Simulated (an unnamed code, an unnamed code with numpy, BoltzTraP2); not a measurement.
**RaF2: deformation potentials from strained cells**

Aim: how do the band edges of RaF2 move and split under small strains?

Program: the unnamed code. Level of theory: DFT PBEsol, scalar-relativistic, plane waves, PAW. Results are calculated unless marked as measured.

This is a report of a sequence of runs, with most program output left out.

The database entry behind the starting cell is an old determination (1936), so it need not match the best structure at ambient conditions.

## Step 1: Starting point

It takes space group Fm-3m (No. 225, cubic). The conventional cell has a = 6.368 Å, b = 6.368 Å, c = 6.368 Å, α = 90.00°, β = 90.00°, γ = 90.00°. Ra has 8 F at 2.76 Å nearest. Nearest to F lie 4 Ra at 2.76 Å. Farther neighbours and most contacts between anions are not listed.

## Step 2: The cell as tabulated

The cell keeps its given size, so that the results do not carry the functional's error in volume. Symmetry or small forces leave the ions in place.

Input file input.yaml:

```yaml
crystal:
  lattice:
    - [0.0, 3.184, 3.184]
    - [3.184, 0.0, 3.184]
    - [3.184, 3.184, 0.0]
  atoms:
    - { symbol: Ra, position: [0.0, 0.0, 0.0] }
    - { symbol: F, position: [0.25, 0.25, 0.25] }
    - { symbol: F, position: [0.75, 0.75, 0.75] }
kpoints:
  mp_grid: { grid: [6, 6, 6] }
hamiltonian:
  xc: pbesol
scf:
  occupations: { method: gaussian, width: 0.02 }
output:
  forces: true
  stress: true
  eigenvalues: true
  populations: true
```

Started as:

```sh
dft run input.yaml --threads 4 --pin off --max-ram 9216MiB --backend cpu --events-out ev --progress --plain --runs-dir out
```

Wall time 0.95 s (4 threads of Arm Neoverse V2, shared host); peak memory 0.5 GiB.

This step gave:

| Property | Result |
| --- | --- |
| free energy | -16792.0416 eV |
| pressure | -0.9615 GPa |
| energy per atom | -5597.3472 eV |
| volume per atom | 21.52 Å³/atom |
| VBM k | 0.1667, 0.3333, -0.5 |
| CBM k | 0, 0, 0 |
| gap on the ground-state mesh | 5.969 eV |
| direct gap on the ground-state mesh | 6.114 eV |

At this level the gap is 5.97 eV on the k-mesh of the self-consistent run, which can miss the band edges.

## Step 3: Curvature at the band edges

Central differences along 13 directions give the curvature at each extremum. Two step lengths are used, which the caption names.

input.yaml, the sections that differ from step 2:

```yaml
scf:
  occupations: { method: gaussian, width: 0.01 }
  n_extra_bands: 9
output:
  eigenvalues: true
  eigenstates:
    kpoints:
      - [0.0, 0.0, 0.0]
      - [0.0, 0.004053995, 0.004053995]
      - [0.004053995, 0.0, 0.004053995]
      - [0.004053995, 0.004053995, 0.0]
      - [0.002866607, 0.002866607, 0.005733214]
      - [-0.002866607, 0.002866607, 0.0]
      - [0.002866607, 0.005733214, 0.002866607]
      - [-0.002866607, 0.0, 0.002866607]
      [... 98 more points cut here ...]
checkpoint:
  read: start.run
  write: ck
  compress: false
  write_wavefunctions: false
  write_every: 100000
# crystal, kpoints, hamiltonian: as in step 2
```

The job ended after 2.5 s (4 threads; peak memory 0.51 GiB; 8.9 s of CPU time).

Numbers from this step:

| Property | Result |
| --- | --- |
| free energy | -16792.0417 eV |
| gap | 5.941 eV |
| least direct gap at the extrema | 6.114 eV |

Principal masses from central differences at 0.008 and 0.03 1/Å; none where several bands meet, where no mass tensor could be fitted or where the gap at the point is too small for a parabola. Band extrema:

```csv
band,point,k1,k2,k3,valleys in the zone,degeneracy,E - E_VBM (eV),direct gap there (eV),m1 (m_e),m2 (m_e),m3 (m_e),DOS mass of one valley (m_e),conductivity mass (m_e),non-parabolicity (1/eV)
conduction,Γ,0,0,0,1,1,5.941,6.114,0.412,0.412,0.412,0.412,0.412,-
valence,Γ-K 0.65,0,0.2442,-0.2442,12,1,0,8.042,2.44,3.02,7.57,3.82,3.43,-
```

The refined gap is 5.941 eV, 28 meV under the value on the ground-state mesh, which misses an extremum. Spin–orbit coupling is left out, and with these heavy atoms it can move the edges and change the masses.

## Step 4: Strained cell: uniform, +0.5 %

Uniform scaling of the cell gives the volume potentials and the stiffness against it.

The cell differs from the one that the last finished run ended in (a 4.503 → 4.525 Å, b 4.503 → 4.525 Å, c 4.503 → 4.525 Å).

Input file input.yaml:

```yaml
crystal:
  lattice:
    - [0.0, 3.19992, 3.19992]
    - [3.19992, 0.0, 3.19992]
    - [3.19992, 3.19992, 0.0]
  atoms:
    - { symbol: Ra, position: [0.0, 0.0, 0.0] }
    - { symbol: F, position: [0.25, 0.25, 0.25] }
    - { symbol: F, position: [0.75, 0.75, 0.75] }
kpoints:
  mp_grid: { grid: [6, 6, 6] }
hamiltonian:
  xc: pbesol
scf:
  occupations: { method: gaussian, width: 0.01 }
  n_extra_bands: 6
output:
  forces: true
  stress: true
  eigenvalues: true
  eigenstates:
    kpoints:
      - [0.0, 0.0, 0.0]
      - [0.0, -0.244166902, 0.244166902]
      - [-0.244166902, 0.0, 0.244166902]
      - [-0.244166902, 0.244166902, 0.0]
      - [-0.244166902, -0.488333805, -0.244166902]
      - [-0.244166902, -0.244166902, -0.488333805]
      - [-0.488333805, -0.244166902, -0.244166902]
  write_potential: true
  volumetric_format: npy
```

It took 1.2 s on 4 threads; peak memory 0.51 GiB.

From the run's Fermi level; bands 1 to 17 are filled. Levels at the listed points:

```csv
k1,k2,k3,band 15 (eV),band 16 (eV),band 17 (eV),band 18 (eV),band 19 (eV),band 20 (eV)
0,0,0,-3.09,-3.09,-3.09,2.96,6.728,6.728
0,-0.2442,0.2442,-3.511,-3.189,-2.931,5.074,6.417,6.501
-0.2442,0,0.2442,-3.511,-3.189,-2.931,5.074,6.417,6.501
-0.2442,0.2442,0,-3.511,-3.189,-2.931,5.074,6.417,6.501
-0.2442,-0.4883,-0.2442,-3.511,-3.189,-2.931,5.074,6.417,6.501
-0.2442,-0.2442,-0.4883,-3.511,-3.189,-2.931,5.074,6.417,6.501
-0.4883,-0.2442,-0.2442,-3.511,-3.189,-2.931,5.074,6.417,6.501
```

The pressure is -1.71 GPa.

The run ends at a pressure of -1.71 GPa.

## Step 5: Strained cell: uniform, -0.5 %

The same strain reversed: the difference of the two runs gives the linear term.

The cell differs from the one that the last finished run ended in (a 4.525 → 4.480 Å, b 4.525 → 4.480 Å, c 4.525 → 4.480 Å).

Changes to input.yaml since step 4:

```diff
@@ -2,5 +2,5 @@
   lattice:
-    - [0.0, 3.19992, 3.19992]
-    - [3.19992, 0.0, 3.19992]
-    - [3.19992, 3.19992, 0.0]
+    - [0.0, 3.16808, 3.16808]
+    - [3.16808, 0.0, 3.16808]
+    - [3.16808, 3.16808, 0.0]
   atoms:
```

Wall time 1.1 s (4 threads); peak memory 0.5 GiB; 3.8 s of CPU time.

From the run's Fermi level; bands 1 to 17 are filled. Levels at the listed points:

```csv
k1,k2,k3,band 15 (eV),band 16 (eV),band 17 (eV),band 18 (eV),band 19 (eV),band 20 (eV)
0,0,0,-3.169,-3.169,-3.169,3.009,6.781,6.781
0,-0.2442,0.2442,-3.619,-3.249,-2.981,5.096,6.53,6.554
-0.2442,0,0.2442,-3.619,-3.249,-2.981,5.096,6.53,6.554
-0.2442,0.2442,0,-3.619,-3.249,-2.981,5.096,6.53,6.554
-0.2442,-0.4883,-0.2442,-3.619,-3.249,-2.981,5.096,6.53,6.554
-0.2442,-0.2442,-0.4883,-3.619,-3.249,-2.981,5.096,6.53,6.554
-0.4883,-0.2442,-0.2442,-3.619,-3.249,-2.981,5.096,6.53,6.554
```

The pressure is -0.15 GPa.

The run ends at a pressure of -0.15 GPa.

## Step 6: Strained cell: along z, +0.5 %

A stretch along z lowers the symmetry: it can split degenerate edges and shift valleys on the z axis against those on x and y.

The cell differs from the one that the last finished run ended in (a 4.480 → 4.514 Å, b 4.480 → 4.514 Å, c 4.480 → 4.503 Å).

Changes to input.yaml since step 5:

```diff
@@ -2,5 +2,5 @@
   lattice:
-    - [0.0, 3.16808, 3.16808]
-    - [3.16808, 0.0, 3.16808]
-    - [3.16808, 3.16808, 0.0]
+    - [0.0, 3.184, 3.19992]
+    - [3.184, 0.0, 3.19992]
+    - [3.184, 3.184, 0.0]
   atoms:
```

Wall time 1.8 s (4 threads); peak memory 0.55 GiB.

From the run's Fermi level; bands 1 to 17 are filled. Levels at the listed points:

```csv
k1,k2,k3,band 15 (eV),band 16 (eV),band 17 (eV),band 18 (eV),band 19 (eV),band 20 (eV)
0,0,0,-3.125,-3.114,-3.114,2.975,6.716,6.773
0,-0.2442,0.2442,-3.542,-3.209,-2.949,5.071,6.463,6.515
-0.2442,0,0.2442,-3.542,-3.209,-2.949,5.071,6.463,6.515
-0.2442,0.2442,0,-3.558,-3.212,-2.949,5.1,6.433,6.524
-0.2442,-0.4883,-0.2442,-3.542,-3.209,-2.949,5.071,6.463,6.515
-0.2442,-0.2442,-0.4883,-3.558,-3.212,-2.949,5.1,6.433,6.524
-0.4883,-0.2442,-0.2442,-3.542,-3.209,-2.949,5.071,6.463,6.515
```

The run ends at a pressure of -1.22 GPa.

## Step 7: Strained cell: along z, -0.5 %

The cell differs from the one that the last finished run ended in (a 4.514 → 4.492 Å, b 4.514 → 4.492 Å, γ 59.8 → 60.2°).

Changes to input.yaml since step 6:

```diff
@@ -2,4 +2,4 @@
   lattice:
-    - [0.0, 3.184, 3.19992]
-    - [3.184, 0.0, 3.19992]
+    - [0.0, 3.184, 3.16808]
+    - [3.184, 0.0, 3.16808]
     - [3.184, 3.184, 0.0]
```

Wall time 1.7 s (4 threads); peak memory 0.54 GiB.

From the run's Fermi level; bands 1 to 17 are filled. Levels at the listed points:

```csv
k1,k2,k3,band 15 (eV),band 16 (eV),band 17 (eV),band 18 (eV),band 19 (eV),band 20 (eV)
0,0,0,-3.148,-3.148,-3.137,2.991,6.734,6.792
0,-0.2442,0.2442,-3.589,-3.231,-2.966,5.098,6.48,6.538
-0.2442,0,0.2442,-3.589,-3.231,-2.966,5.098,6.48,6.538
-0.2442,0.2442,0,-3.573,-3.228,-2.966,5.069,6.511,6.529
-0.2442,-0.4883,-0.2442,-3.589,-3.231,-2.966,5.098,6.48,6.538
-0.2442,-0.2442,-0.4883,-3.573,-3.228,-2.966,5.069,6.511,6.529
-0.4883,-0.2442,-0.2442,-3.589,-3.231,-2.966,5.098,6.48,6.538
```

The run ends at a pressure of -0.70 GPa.

## Step 8: Strained cell: shear along [111], +0.5 %

A shear along [111] gives the trigonal potential and C44. The ions follow it, since the sublattices can shift against each other.

The cell differs from the one that the last finished run ended in (a 4.492 → 4.525 Å, b 4.492 → 4.525 Å, c 4.503 → 4.525 Å, α 59.9 → 59.3°, β 59.9 → 59.3°, γ 60.2 → 59.3°).

Changes to input.yaml since step 7:

```diff
@@ -2,5 +2,5 @@
   lattice:
-    - [0.0, 3.184, 3.16808]
-    - [3.184, 0.0, 3.16808]
-    - [3.184, 3.184, 0.0]
+    - [0.03184, 3.19992, 3.19992]
+    - [3.19992, 0.03184, 3.19992]
+    - [3.19992, 3.19992, 0.03184]
   atoms:
@@ -31 +31,5 @@
   volumetric_format: npy
+relax:
+  adjacent_minimum: "off"
+  f_tol: 0.002
+  max_steps: 30
```

It took 3.9 s on 4 threads; peak memory 0.56 GiB; 14 s of CPU time.

From the run's Fermi level; bands 1 to 17 are filled. Levels at the listed points:

```csv
k1,k2,k3,band 15 (eV),band 16 (eV),band 17 (eV),band 18 (eV),band 19 (eV),band 20 (eV)
0,0,0,-3.132,-3.132,-3.131,2.982,6.751,6.751
0,-0.2442,0.2442,-3.563,-3.225,-2.953,5.098,6.474,6.521
-0.2442,0,0.2442,-3.563,-3.225,-2.953,5.098,6.474,6.521
-0.2442,0.2442,0,-3.563,-3.225,-2.953,5.098,6.474,6.521
-0.2442,-0.4883,-0.2442,-3.569,-3.218,-2.963,5.07,6.418,6.574
-0.2442,-0.2442,-0.4883,-3.569,-3.218,-2.963,5.07,6.418,6.574
-0.4883,-0.2442,-0.2442,-3.569,-3.218,-2.963,5.07,6.418,6.574
```

## Step 9: Strained cell: shear along [111], -0.5 %

The opposite sign, so that central differences cancel the even orders.

The cell differs from the one that the last finished run ended in (a 4.525 → 4.480 Å, b 4.525 → 4.480 Å, c 4.525 → 4.480 Å, α 59.3 → 60.7°, β 59.3 → 60.7°, γ 59.3 → 60.7°).

Changes to input.yaml since step 8:

```diff
@@ -2,5 +2,5 @@
   lattice:
-    - [0.03184, 3.19992, 3.19992]
-    - [3.19992, 0.03184, 3.19992]
-    - [3.19992, 3.19992, 0.03184]
+    - [-0.03184, 3.16808, 3.16808]
+    - [3.16808, -0.03184, 3.16808]
+    - [3.16808, 3.16808, -0.03184]
   atoms:
```

Elapsed: 3.6 s, on 4 threads; peak memory 0.56 GiB; 13 s of CPU time.

From the run's Fermi level; bands 1 to 17 are filled. Levels at the listed points:

```csv
k1,k2,k3,band 15 (eV),band 16 (eV),band 17 (eV),band 18 (eV),band 19 (eV),band 20 (eV)
0,0,0,-3.133,-3.132,-3.132,2.982,6.751,6.751
0,-0.2442,0.2442,-3.569,-3.219,-2.963,5.07,6.418,6.572
-0.2442,0,0.2442,-3.569,-3.219,-2.963,5.07,6.418,6.572
-0.2442,0.2442,0,-3.569,-3.219,-2.963,5.07,6.418,6.572
-0.2442,-0.4883,-0.2442,-3.563,-3.224,-2.953,5.098,6.475,6.52
-0.2442,-0.2442,-0.4883,-3.563,-3.224,-2.953,5.098,6.475,6.52
-0.4883,-0.2442,-0.2442,-3.563,-3.224,-2.953,5.098,6.475,6.52
```

## Step 10: Deformation potentials

Levels of different cells share no zero. Differences between bands need none; single edges are taken against the potential at the nuclei and a deep semicore band.

This step: DFT PBEsol, scalar-relativistic, plane waves, PAW (unnamed code with numpy post-processing).

Numbers from this step:

| Quantity | Value |
| --- | --- |
| bulk modulus | 51.7 GPa |
| conduction volume potential | 1.504 eV, from the deepest semicore band |
| valence volume potential | 4.793 eV, from the deepest semicore band |
| C11 | 80.5 GPa |
| C12 | 37.3 GPa |
| C44 | 23 GPa |
| effective acoustic potentials | 1.5 eV, electrons, as the scattering model takes them: the volume part, with a shear part where a uniaxial potential or b and d were obtained; below cubic symmetry the r.m.s. over the strain directions that were run, each counted once |
| volume deformation potential of the gap | -3.289 eV, dE_gap/dlnV |
| pressure coefficient of the gap | 63.6 meV/GPa |

Central differences at +-0.005; hydro per unit volume strain; trig: xy = yz = xz; mean over a degenerate set; potential at the nuclei: smooth potential under a Gaussian of 0.2 Å, mean over atoms; neither reference gives absolute potentials. Deformation, by row:

```csv
strain,band,point,kx (Å⁻¹),ky (Å⁻¹),kz (Å⁻¹),"dE/d(strain), from the electrostatic potential at the nuclei (eV)",the same from the deepest semicore band (eV),lowest branch less the mean (eV),highest branch less the mean (eV)
hydro,conduction,Γ,0,0,0,-2.593,1.504,-,-
hydro,valence,Γ-K 0.65,0,0.482,-0.482,0.697,4.793,-,-
zz,conduction,Γ,0,0,0,-2.593,1.503,-,-
zz,valence,Γ-K 0.65,0,0.482,-0.482,0.703,4.8,-,-
zz,valence,Γ-K 0.65,0.482,-0.482,0,0.685,4.782,-,-
trig,conduction,Γ,0,0,0,-0.005,-0.004,-,-
trig,valence,Γ-K 0.65,0,0.482,-0.482,0.972,0.973,-,-
trig,valence,Γ-K 0.65,-0.482,0,-0.482,-0.995,-0.994,-,-
```

One per cent more volume, by uniform scaling, moves the gap of 5.94 eV by -33 meV.

## Step 11: Summary of results

```json
{"bulk modulus": "51.7 GPa", "conduction volume potential": "1.504 eV, from the deepest semicore band", "valence volume potential": "4.793 eV, from the deepest semicore band", "C11": "80.5 GPa", "C12": "37.3 GPa", "C44": "23 GPa", "effective acoustic potentials": "1.5 eV, electrons, as the scattering model takes them: the volume part, with a shear part where a uniaxial potential or b and d were obtained; below cubic symmetry the r.m.s. over the strain directions that were run, each counted once", "volume deformation potential of the gap": "-3.289 eV, dE_gap/dlnV", "pressure coefficient of the gap": "63.6 meV/GPa"}
```

**Reading.** The gap changes by -3.29 eV per unit of uniform volume strain, and by 64 meV per GPa of hydrostatic pressure. Uniform shrinking of the cell opens the gap. Differences between bands need no reference. Shifts of a single edge depend on the reference, and neither one used here is absolute. Spin–orbit coupling is left out, which can shift and split bands of the heavier elements. Heavy hole masses rest on level differences of a few meV, which the changing plane-wave count disturbs at this cutoff; they can be off by a quarter.

[Launcher and loader lines and one remark on files are left out of these logs.]

[Logs are printed without paths, hosts, clocks, repeated set-up lines and the standing remarks that a program may print on its own settings, such as how far it seeks lower states.]

[Hosts, paths, dates, database ids (printed as entryN), source tags and the programs' standing remarks are cut or masked in the printed files.]
